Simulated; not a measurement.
# Polarisability and absorbance of two-dimensional MgS (model structure), part 2 of 2

A sheet has no bulk dielectric constant, so the results for MgS (model structure) are given per area. The cell was made here by substitution or stacking, whether or not such a phase is known.

DFT, PBE, plane-wave PAW, default files, scalar-relativistic, independent-particle optical response without local fields.

So far: Starting point; Relaxation.

### Step 3. Ground state and bands

First the ground state: is it a metal or has it a gap?

This step: DFT, PBE, plane-wave PAW, default files, scalar-relativistic, ground state.

The cell differs from the one that the last finished run ended in (c 28.785 → 17.230 Å).

input.yaml reads:

```yaml
crystal:
  lattice:
    - [4.4330362586, 0.0, 0.0]
    - [0.0, 4.4330362586, 0.0]
    - [0.0, 0.0, 17.23]
  atoms:
    - { symbol: S, position: [0.0, 0.0, 0.564644076] }
    - { symbol: S, position: [0.5, 0.5, 0.435355924] }
    - { symbol: Mg, position: [0.5, 0.0, 0.5] }
    - { symbol: Mg, position: [0.0, 0.5, 0.5] }
kpoints:
  mp_grid: { grid: [6, 6, 1] }
  band_path:
    path: [[0.5, 0.5, 0.0], [0.0, 0.0, 0.0], [0.0, 0.5, 0.0], [0.5, 0.5, 0.0]]
    npoints: 20
scf:
  occupations: { method: fermi_dirac, width: 0.05 }
  n_extra_bands: 8
hamiltonian:
  xc: pbe
  pseudopotentials: { kind: paw }
output:
  forces: true
  stress: true
  populations: true
  write_bands: true
```

Run with:

```
$ dft run input.yaml --threads 4 --pin off --max-ram 8192MiB --backend cpu --events-out ev --progress --plain --runs-dir out
```

Numbers of over 12 decimals in the logs are rounded to 6 here.

The program printed:

```text
[...]
Crystal: 4 atoms, lattice volume = 338.601 Å³
Basis set: ecut = 420 eV, 6665 PW (Γ), exchange–correlation on 60×60×240 points (8 copies of the dense FFT grid, shifted against one another)
Bands: 24, of which v1, the nominal top of the filled ones, is band 16 counted from 1 (15 counted from 0)
Symmetry: 16 space group operations
[...]
k-points: 10 of 36
[...]
SCF iter   1: F=—  HF=-5656.699866 eV  |F-HF|=—  |Δ(HF+E_count)|=         —  Δρ=8.78e-4  dr2=3.78e-3  ethr=1.77e-3  ⟨swp⟩=10.0  Hψ=1550  notcnv=0  defer=3
[...]
SCF iter   6: F=-5656.703789 eV  HF=-5656.703789 eV  |F-HF|=3.74e-8  |Δ(HF+E_count)|=   2.33e-6  Δρ=3.25e-6  dr2=7.22e-8  ethr=3.13e-10  ⟨swp⟩=14.1  Hψ=1522  notcnv=0
SCF 1 converged in 6 iterations: F = -5656.703789 eV  dr2 = 7.22e-8
[...]
NSCF: frozen V_eff on 61 k-points
SCF converged after 6 iterations
Free energy (F): -5656.703789 eV
[...]
Internal energy: -5656.703789 eV  (E = F + TS)
E sigma→0 (E₀):  -5656.703789 eV
Fermi energy:    -2.127888 eV
[...]
--- Forces (eV/Å), atoms counted from 1 ---
  atom   1  S      0.00000000     0.00000000    -0.00100191
  atom   2  S      0.00000000     0.00000000     0.00100191
  atom   3  Mg     0.00000000     0.00000000    -0.00000000
  atom   4  Mg     0.00000000     0.00000000     0.00000000
  max |Σ_I F_I| component: 1.39e-17 eV/Å
--- Stress (GPa, compression-positive) ---
        0.012349       0.000000       0.000000
        0.000000       0.012349       0.000000
        0.000000       0.000000      -0.000993
  P = ⅓ Tr σ = 0.0079 GPa (0.079 kbar)
--- Band table (eV; the first three rows and the last of 10) ---
  k-point 0: bands = [... 12 lower, -5.5239, -4.6284, -4.4776, -4.4776, -0.2521, 0.4683, 0.8276, 2.3542, ... 4 higher]
  k-point 1: bands = [... 12 lower, -5.7686, -4.5551, -4.5282, -4.4177, 0.2272, 0.6824, 1.1892, 2.5169, ... 4 higher]
  k-point 2: bands = [... 12 lower, -5.5217, -4.7910, -4.4240, -4.2145, 0.6984, 0.9906, 2.3472, 2.4866, ... 4 higher]
  k-point 9: bands = [... 12 lower, -5.0193, -5.0193, -4.8623, -4.8623, 1.1800, 1.1800, 3.2959, 3.2959, ... 4 higher]
--- Löwdin populations: 4 sites ---
  site symbol       q [e]
     0      S      7.2566
     1      S      7.2566
     2     Mg      8.5687
     3     Mg      8.5687
  spilling = 0.010914 (of n_electrons = 32.000000)
```

Elapsed: 5 s, on 4 threads of Intel Xeon Platinum 8488C (Sapphire Rapids), shared host; peak memory 0.68 GiB; 18 s of CPU time.

This step gave:

```
free energy                  : -5656.7038 eV
Fermi energy                 : -2.128 eV
gap by band count            : 3.871 eV
electrons                    : 32
symmetry operations          : 16
gap on the k-mesh            : 3.871 eV
gap on the path              : 3.846 eV
least direct gap on the path : 4.225 eV
```

There is a gap, 3.85 eV on the path, so no carriers' term is needed.

Electronic bands along the path, in eV, zero at the Fermi level; v1 is the highest filled band, c1 the lowest empty one:

| point | v4 | v3 | v2 | v1 | c1 | c2 | c3 | c4 |
| --- | --- | --- | --- | --- | --- | --- | --- | --- |
| M | -2.89 | -2.89 | -2.73 | -2.73 | 3.31 | 3.31 | 5.42 | 5.42 |
| halfway | -3.81 | -2.63 | -2.55 | -1.97 | 3.29 | 3.71 | 4.50 | 4.58 |
| Γ | -3.40 | -2.50 | -2.35 | -2.35 | 1.88 | 2.60 | 2.96 | 4.48 |
| halfway | -3.55 | -2.53 | -2.37 | -2.16 | 2.78 | 2.81 | 3.94 | 4.66 |
| X | -3.02 | -3.02 | -2.12 | -2.12 | 3.04 | 3.04 | 4.83 | 4.83 |
| halfway | -3.24 | -3.24 | -2.22 | -2.22 | 3.66 | 3.66 | 4.38 | 4.38 |
| M | -2.89 | -2.89 | -2.73 | -2.73 | 3.31 | 3.31 | 5.42 | 5.42 |

### Step 4. Spectrum

The spectrum is a sum over vertical transitions between filled and empty bands at the fixed density, so many empty bands are needed.

This step: DFT, PBE, plane-wave PAW, default files, scalar-relativistic, independent-particle optical response without local fields.

input.yaml, the sections that differ from step 3:

```yaml
kpoints:
  mp_grid: { grid: [6, 6, 1] }
scf:
  occupations: { method: fixed }
output:
  optics:
    e_range: [0, 10]
    de: 0.05
    sigma: 0.15
    nscf_kmesh: { grid: [12, 12, 1] }
    bands: { spectra_wanted_up_to: 10 }
# crystal, hamiltonian: as in step 3
```

The program printed:

```text
[...]
Crystal: 4 atoms, lattice volume = 338.601 Å³
Basis set: ecut = 420 eV, 6665 PW (Γ)
Bands: 20, of which v1, the nominal top of the filled ones, is band 16 counted from 1 (15 counted from 0)
Symmetry: 16 space group operations
[...]
k-points: 10 of 36
[...]
SCF iter   1: F=—  HF=-5656.700774 eV  |F-HF|=—  |Δ(HF+E_count)|=         —  Δρ=8.31e-4  dr2=2.86e-3  ethr=1.77e-3  ⟨swp⟩=5.5  Hψ=988  notcnv=0  defer=19
[...]
SCF iter   8: F=-5656.703800 eV  HF=-5656.703800 eV  |F-HF|=7.28e-12  |Δ(HF+E_count)|=  3.04e-10  Δρ=4.47e-8  dr2=5.85e-12  ethr=1.00e-12  ⟨swp⟩=10.7  Hψ=1211  notcnv=0
SCF 1 converged in 8 iterations: F = -5656.703800 eV  dr2 = 5.85e-12
[...]
output.optics: what the bands over the 45 summed would add to eps1, eps2 and the energy-loss function is held between a lower and an upper bound (11 Lanczos steps). eps1, eps2 and their loss function (loss_summed_bands) are given on every row as the summed bands alone make them. Along an axis, on a row where the two bounds hold the loss function to about 1 % of the greater of itself and 0.5 % of |1/eps|, its cell (loss_completed) is given, with the completed eps1 and eps2 that it is formed of (a cell that is left empty reads nan in the table and null in the record). The two bounds hold it so along every axis on all 201 rows up to 10.000 eV. [rest of the remark cut]
SCF converged after 8 iterations
Free energy (F): -5656.703800 eV
[...]
Internal energy: -5656.703800 eV  (E = F + TS)
E sigma→0 (E₀):  -5656.703800 eV
Fermi energy:    -4.122849 eV
[...]
--- Band table (eV; the first three rows and the last of 10) ---
  k-point 0: bands = [... 12 lower, -5.5240, -4.6285, -4.4777, -4.4777, -0.2523, 0.4681, 0.8274, 2.3568]
  k-point 1: bands = [... 12 lower, -5.7687, -4.5552, -4.5283, -4.4178, 0.2270, 0.6822, 1.1890, 2.5194]
  k-point 2: bands = [... 12 lower, -5.5218, -4.7911, -4.4240, -4.2145, 0.6982, 0.9905, 2.3469, 2.4863]
  k-point 9: bands = [... 12 lower, -5.0194, -5.0194, -4.8624, -4.8624, 1.1797, 1.1797, 3.2958, 3.2958]
```

Elapsed: 23 s, on 4 threads; peak memory 1 GiB.

This step gave:

* static polarisability along x: 1.367 Å
* onset (0.5 % absorbance, or the direct gap if higher): 4.225 eV
* strongest absorbance peak: 7.661 eV
* peak absorbance: 15.41 %
* least direct gap on the mesh: 4.225 eV
* bands summed: 45
* spectra valid up to: 13.48 eV
* program's estimate of the k-sum error in Im epsilon: 0.07 %
* electrons in the f-sum: 13.46

The absorbance of the free sheet, E ∥ x or y has structure finer than the step of the table below, so its rows give means over 0.5 eV, whole bins alone (the curve runs from 0 to 10 eV). Peaks (eV: height): 6.40: 15.2, 7.10: 13.7, 7.65: 15.4.

Table of absorbance of the free sheet, E ∥ x or y by photon energy; means over each step:

| photon energy (eV) | absorbance of the free sheet, E ∥ x or y (%) |
| --- | --- |
| 3.5 | 0 |
| 4.0 | 0.298 |
| 4.5 | 2.40 |
| 5.0 | 4.64 |
| 5.5 | 7.06 |
| 6.0 | 13.8 |
| 6.5 | 13.8 |
| 7.0 | 12.5 |
| 7.5 | 12.7 |
| 8.0 | 12.6 |
| 8.5 | 10.8 |
| 9.0 | 6.09 |
| 9.5 | 3.42 |

The Im polarisability per area, E ∥ x or y has structure finer than the step of the table below, so its rows give means over 0.5 eV, whole bins alone (the curve runs from 0 to 10 eV). Peaks (eV: height): 6.20: 4.50, 7.10: 3.55, 7.65: 3.77.

The Im polarisability per area, E ∥ x or y by photon energy; means over each step:

| photon energy (eV) | Im polarisability per area, E ∥ x or y (Å) |
| --- | --- |
| 3.5 | 0 |
| 4.0 | 0.113 |
| 4.5 | 0.858 |
| 5.0 | 1.53 |
| 5.5 | 2.18 |
| 6.0 | 4.21 |
| 6.5 | 3.93 |
| 7.0 | 3.22 |
| 7.5 | 3.07 |
| 8.0 | 2.85 |
| 8.5 | 2.27 |
| 9.0 | 1.14 |
| 9.5 | 0.592 |

Table of Re polarisability per area, E ∥ x or y by photon energy:

| photon energy (eV) | Re polarisability per area, E ∥ x or y (Å) |
| --- | --- |
| 0.00 | 1.37 |
| 0.25 | 1.37 |
| 0.50 | 1.38 |
| 0.75 | 1.39 |
| 1.00 | 1.40 |
| 1.25 | 1.42 |
| 1.50 | 1.44 |
| 1.75 | 1.48 |
| 2.00 | 1.51 |
| 2.25 | 1.56 |
| 2.50 | 1.61 |
| 2.75 | 1.68 |
| 3.00 | 1.76 |
| 3.25 | 1.87 |
| 3.50 | 2.01 |
| 3.75 | 2.20 |
| 4.00 | 2.55 |
| 4.25 | 3.02 |
| 4.50 | 2.71 |
| 4.75 | 2.95 |
| 5.00 | 3.25 |
| 5.25 | 2.94 |
| 5.50 | 2.85 |
| 5.75 | 3.86 |
| 6.00 | 2.24 |
| 6.25 | 1.18 |
| 6.50 | -0.0866 |
| 6.75 | -0.0691 |
| 7.00 | 0.239 |
| 7.25 | -0.728 |
| 7.50 | 0.304 |
| 7.75 | -1.10 |
| 8.00 | -1.34 |
| 8.25 | -1.48 |
| 8.50 | -1.85 |
| 8.75 | -2.21 |
| 9.00 | -1.83 |
| 9.25 | -1.71 |
| 9.50 | -1.58 |
| 9.75 | -1.18 |
| 10.00 | -1.06 |

### Step 5. Static response with local fields

Perturbation theory gives the static response with local fields and the functional's kernel, and it needs no empty bands.

This step: DFT, PBE, plane-wave PAW, default files, scalar-relativistic, static field response by perturbation theory with local fields.

input.yaml, the sections that differ from step 4:

```yaml
crystal:
  lattice:
    - [4.4330362586, 0.0, 0.0]
    - [0.0, 4.4330362586, 0.0]
    - [0.0, 0.0, 17.23]
  atoms:
    - { symbol: S, position: [0.0, 0.0, 0.564644076] }
    - { symbol: S, position: [0.5, 0.5, 0.435355924] }
    - { symbol: Mg, position: [0.5, 0.0, 0.5] }
    - { symbol: Mg, position: [0.0, 0.5, 0.5] }
  periodic: [true, true, false]
dielectric: {}
# kpoints, scf, hamiltonian: as in step 4
# output: removed
```

The program printed:

```text
[...]
Warning: crystal.symmetry: narrowed to the stabiliser of the run's FFT grids — unitary ops 16 → 8. A dielectric: run reduces its k-points by its symmetry operations and, unless it solves one direction alone, fills in the field directions that it does not solve by them, which is exact only for operations that map its FFT grids onto themselves: under any other, a row that it fills in would bear another direction's share of the grids' error, or an atom's Born charges a like atom's. Excluded: 8 operations. The run can therefore solve more perturbations, solve them on more k-points, or both, and cost more. [rest of the remark cut]
[...]
Crystal: 4 atoms, lattice volume = 555.267 Å³
Basis set: ecut = 420 eV, 10959 PW (Γ), exchange–correlation on 60×60×384 points (8 copies of the dense FFT grid, shifted against one another)
Bands: 20, of which v1, the nominal top of the filled ones, is band 16 counted from 1 (15 counted from 0)
Symmetry: 16 space group operations
k-points: 16 of 36 (irreducible under 2 space group operations, time reversal used)
[...]
SCF iter   1: F=—  HF=-5656.699623 eV  |F-HF|=—  |Δ(HF+E_count)|=         —  Δρ=6.55e-4  dr2=3.18e-3  ethr=1.77e-3  ⟨swp⟩=7.6  Hψ=1702  notcnv=0  defer=32
[...]
SCF iter   8: F=-5656.703788 eV  HF=-5656.703788 eV  |F-HF|=3.37e-11  |Δ(HF+E_count)|=  1.58e-10  Δρ=5.05e-8  dr2=2.00e-11  ethr=1.00e-12  ⟨swp⟩=18.8  Hψ=2116  notcnv=0
SCF 1 converged in 8 iterations: F = -5656.703788 eV  dr2 = 2.00e-11
[...]
DFPT response loops at Γ: preconditioner auto → none (the input reference at scf.mixing.eps_inf says where Resta's filter doesn't serve); β = 0.50; Broyden in place of MSR1
── the response to a field inside a basis, on 6×6×1 k-points: an SCF that follows is theirs, and a resumed run solves both again ──
Bands: 17, of which v1, the nominal top of the filled ones, is band 16 counted from 1 (15 counted from 0)
k-points: 6 of 36 (irreducible under 8 space group operations)
[...]
Eigensolver: Dense (6 Hₖ)
SCF iter   1: F=—  HF=-5656.699953 eV  |F-HF|=—  |Δ(HF+E_count)|=         —  Δρ=4.61e-5  dr2=2.65e-6  ethr=1.00e-1
[...]
SCF iter   3: F=-5656.699956 eV  HF=-5656.699956 eV  |F-HF|=3.05e-8  |Δ(HF+E_count)|=   1.00e-6  Δρ=2.20e-6  dr2=4.09e-8  ethr=2.12e-9
SCF 1 converged in 3 iterations: F = -5656.699956 eV  dr2 = 4.09e-8
[...]
SCF converged after 8 iterations
Free energy (F): -5656.703788 eV
[...]
Internal energy: -5656.703788 eV  (E = F + TS)
E sigma→0 (E₀):  -5656.703788 eV
Fermi energy:    -6.818847 eV
[...]
--- Band table (eV; the first three rows and the last of 16) ---
  k-point 0: bands = [... 12 lower, -8.2199, -7.3245, -7.1737, -7.1737, -2.9482, -2.2279, -1.8685, -0.4008]
  k-point 1: bands = [... 12 lower, -8.4647, -7.2512, -7.2243, -7.1138, -2.4688, -2.0138, -1.5070, -0.2295]
  k-point 2: bands = [... 12 lower, -8.2178, -7.4871, -7.1200, -6.9105, -1.9978, -1.7055, -0.3457, -0.2099]
  k-point 15: bands = [... 12 lower, -7.7154, -7.7154, -7.5584, -7.5584, -1.5162, -1.5162, 0.5998, 0.5998]
--- Dielectric response (ions clamped): 3 representative field directions + reference, inside a basis on a mesh of 36 k-points (Σ response iterations 15) ---
  ε∞ (high-frequency dielectric tensor):
        1.519991    -0.000000    -0.000000
       -0.000000     1.519991    -0.000000
       -0.000000    -0.000000     1.126892
  α∞ (the layer's polarisability for a field applied outside it; Å, Gaussian; ε∞ is over the cell's 28.255 Å):
        1.169191    -0.000000    -0.000000
       -0.000000     1.169191    -0.000000
       -0.000000    -0.000000     0.285314
  Born effective charges Z* (e; rows j = field, columns β = displacement):
    site 0:
        -2.11348   -0.00000    0.00000
        -0.00000   -2.11348   -0.00000
         0.00000   -0.00000   -0.30553
    site 1:
        -2.11348   -0.00000   -0.00000
        -0.00000   -2.11348    0.00000
        -0.00000    0.00000   -0.30553
    site 2:
         2.11348    0.00000   -0.00000
         0.00000    2.11348    0.00000
         0.00000    0.00000    0.30553
    site 3:
         2.11348    0.00000   -0.00000
         0.00000    2.11348    0.00000
        -0.00000    0.00000    0.30553
  Z* charge neutrality: 1.249e-3 e pre-enforcement
  solved inside a basis spanned on kpoints, on 6×6×1 k-points, its susceptibility summed on 10×10×1: ε∞ is read to err by 2.0e-3, Z* by 1.2e-2 e (field_mesh: kpoints solves on kpoints); Z* is corrected for what the basis lacks
```

Run time: 44 s. Hardware: 4 threads; peak memory 1.5 GiB; 2.5 min of CPU time.

Numbers from this step:

* static polarisability along x: 1.169 Å

Polarisability per area with local fields (Å):

```
1.17 0.00 0.00
0.00 1.17 0.00
0.00 0.00 0.29
```

Diagonal elements. Born, by row:

| atom | Z*xx (e) | Z*yy (e) | Z*zz (e) |
| --- | --- | --- | --- |
| S1 | -2.113 | -2.113 | -0.306 |
| S2 | -2.113 | -2.113 | -0.306 |
| Mg3 | 2.113 | 2.113 | 0.306 |
| Mg4 | 2.113 | 2.113 | 0.306 |

The principal values of the polarisability per area with local fields are 0.29, 1.17 and 1.17 Å.

### Step 6. Summary of results

```yaml
gap_on_the_path: 3.85 eV
least_direct_gap_on_the_path: 4.23 eV
static_polarisability_along_x: 1.37 Å
onset_0p5_absorbance_or_the_direct_gap_if_higher: 4.23 eV
strongest_absorbance_peak: 7.66 eV
peak_absorbance: 15.4 %
static_polarisability_along_x_static_response_with_local_fields: 1.17 Å
```

In words: At this level (PBE, independent particles) the MgS sheet has a static in-plane polarisability of 1.37 Å (1.17 Å with local fields) and absorbs 0.0 % of green light at normal incidence. The gap is indirect (3.85 eV), so absorption without phonons can begin only at the direct gap of 4.23 eV. Lines 0.15 eV wide carry a tail of absorption under the direct gap, past the threshold already at 4.13 eV. In the base run the highest peak of the absorbance is 15.4 % of normally incident light, at 7.66 eV (E ∥ x, up to 10 eV). With local fields and the functional's kernel the static response is 1.17 against 1.37 for independent particles (-14 %). In the base spectrum excitons and phonon-assisted transitions are missing, and so are local fields; PBE gaps are as a rule too small, which pulls the onset down and the polarisability up. In the base run ε includes the program's bounded estimate of what the bands above those summed add. In the base run the cell is 17.2 Å high, and the in-plane polarisability is (ε − 1) times that height over 4π; a run in another cell uses its own height.

[Logs are printed without paths, hosts, clocks, repeated set-up lines and the standing remarks that a program may print on its own settings, such as how far it seeks lower states.]

[Hosts, paths, dates, database ids (printed as entryN), source tags and the programs' standing remarks are cut or masked in the printed files.]
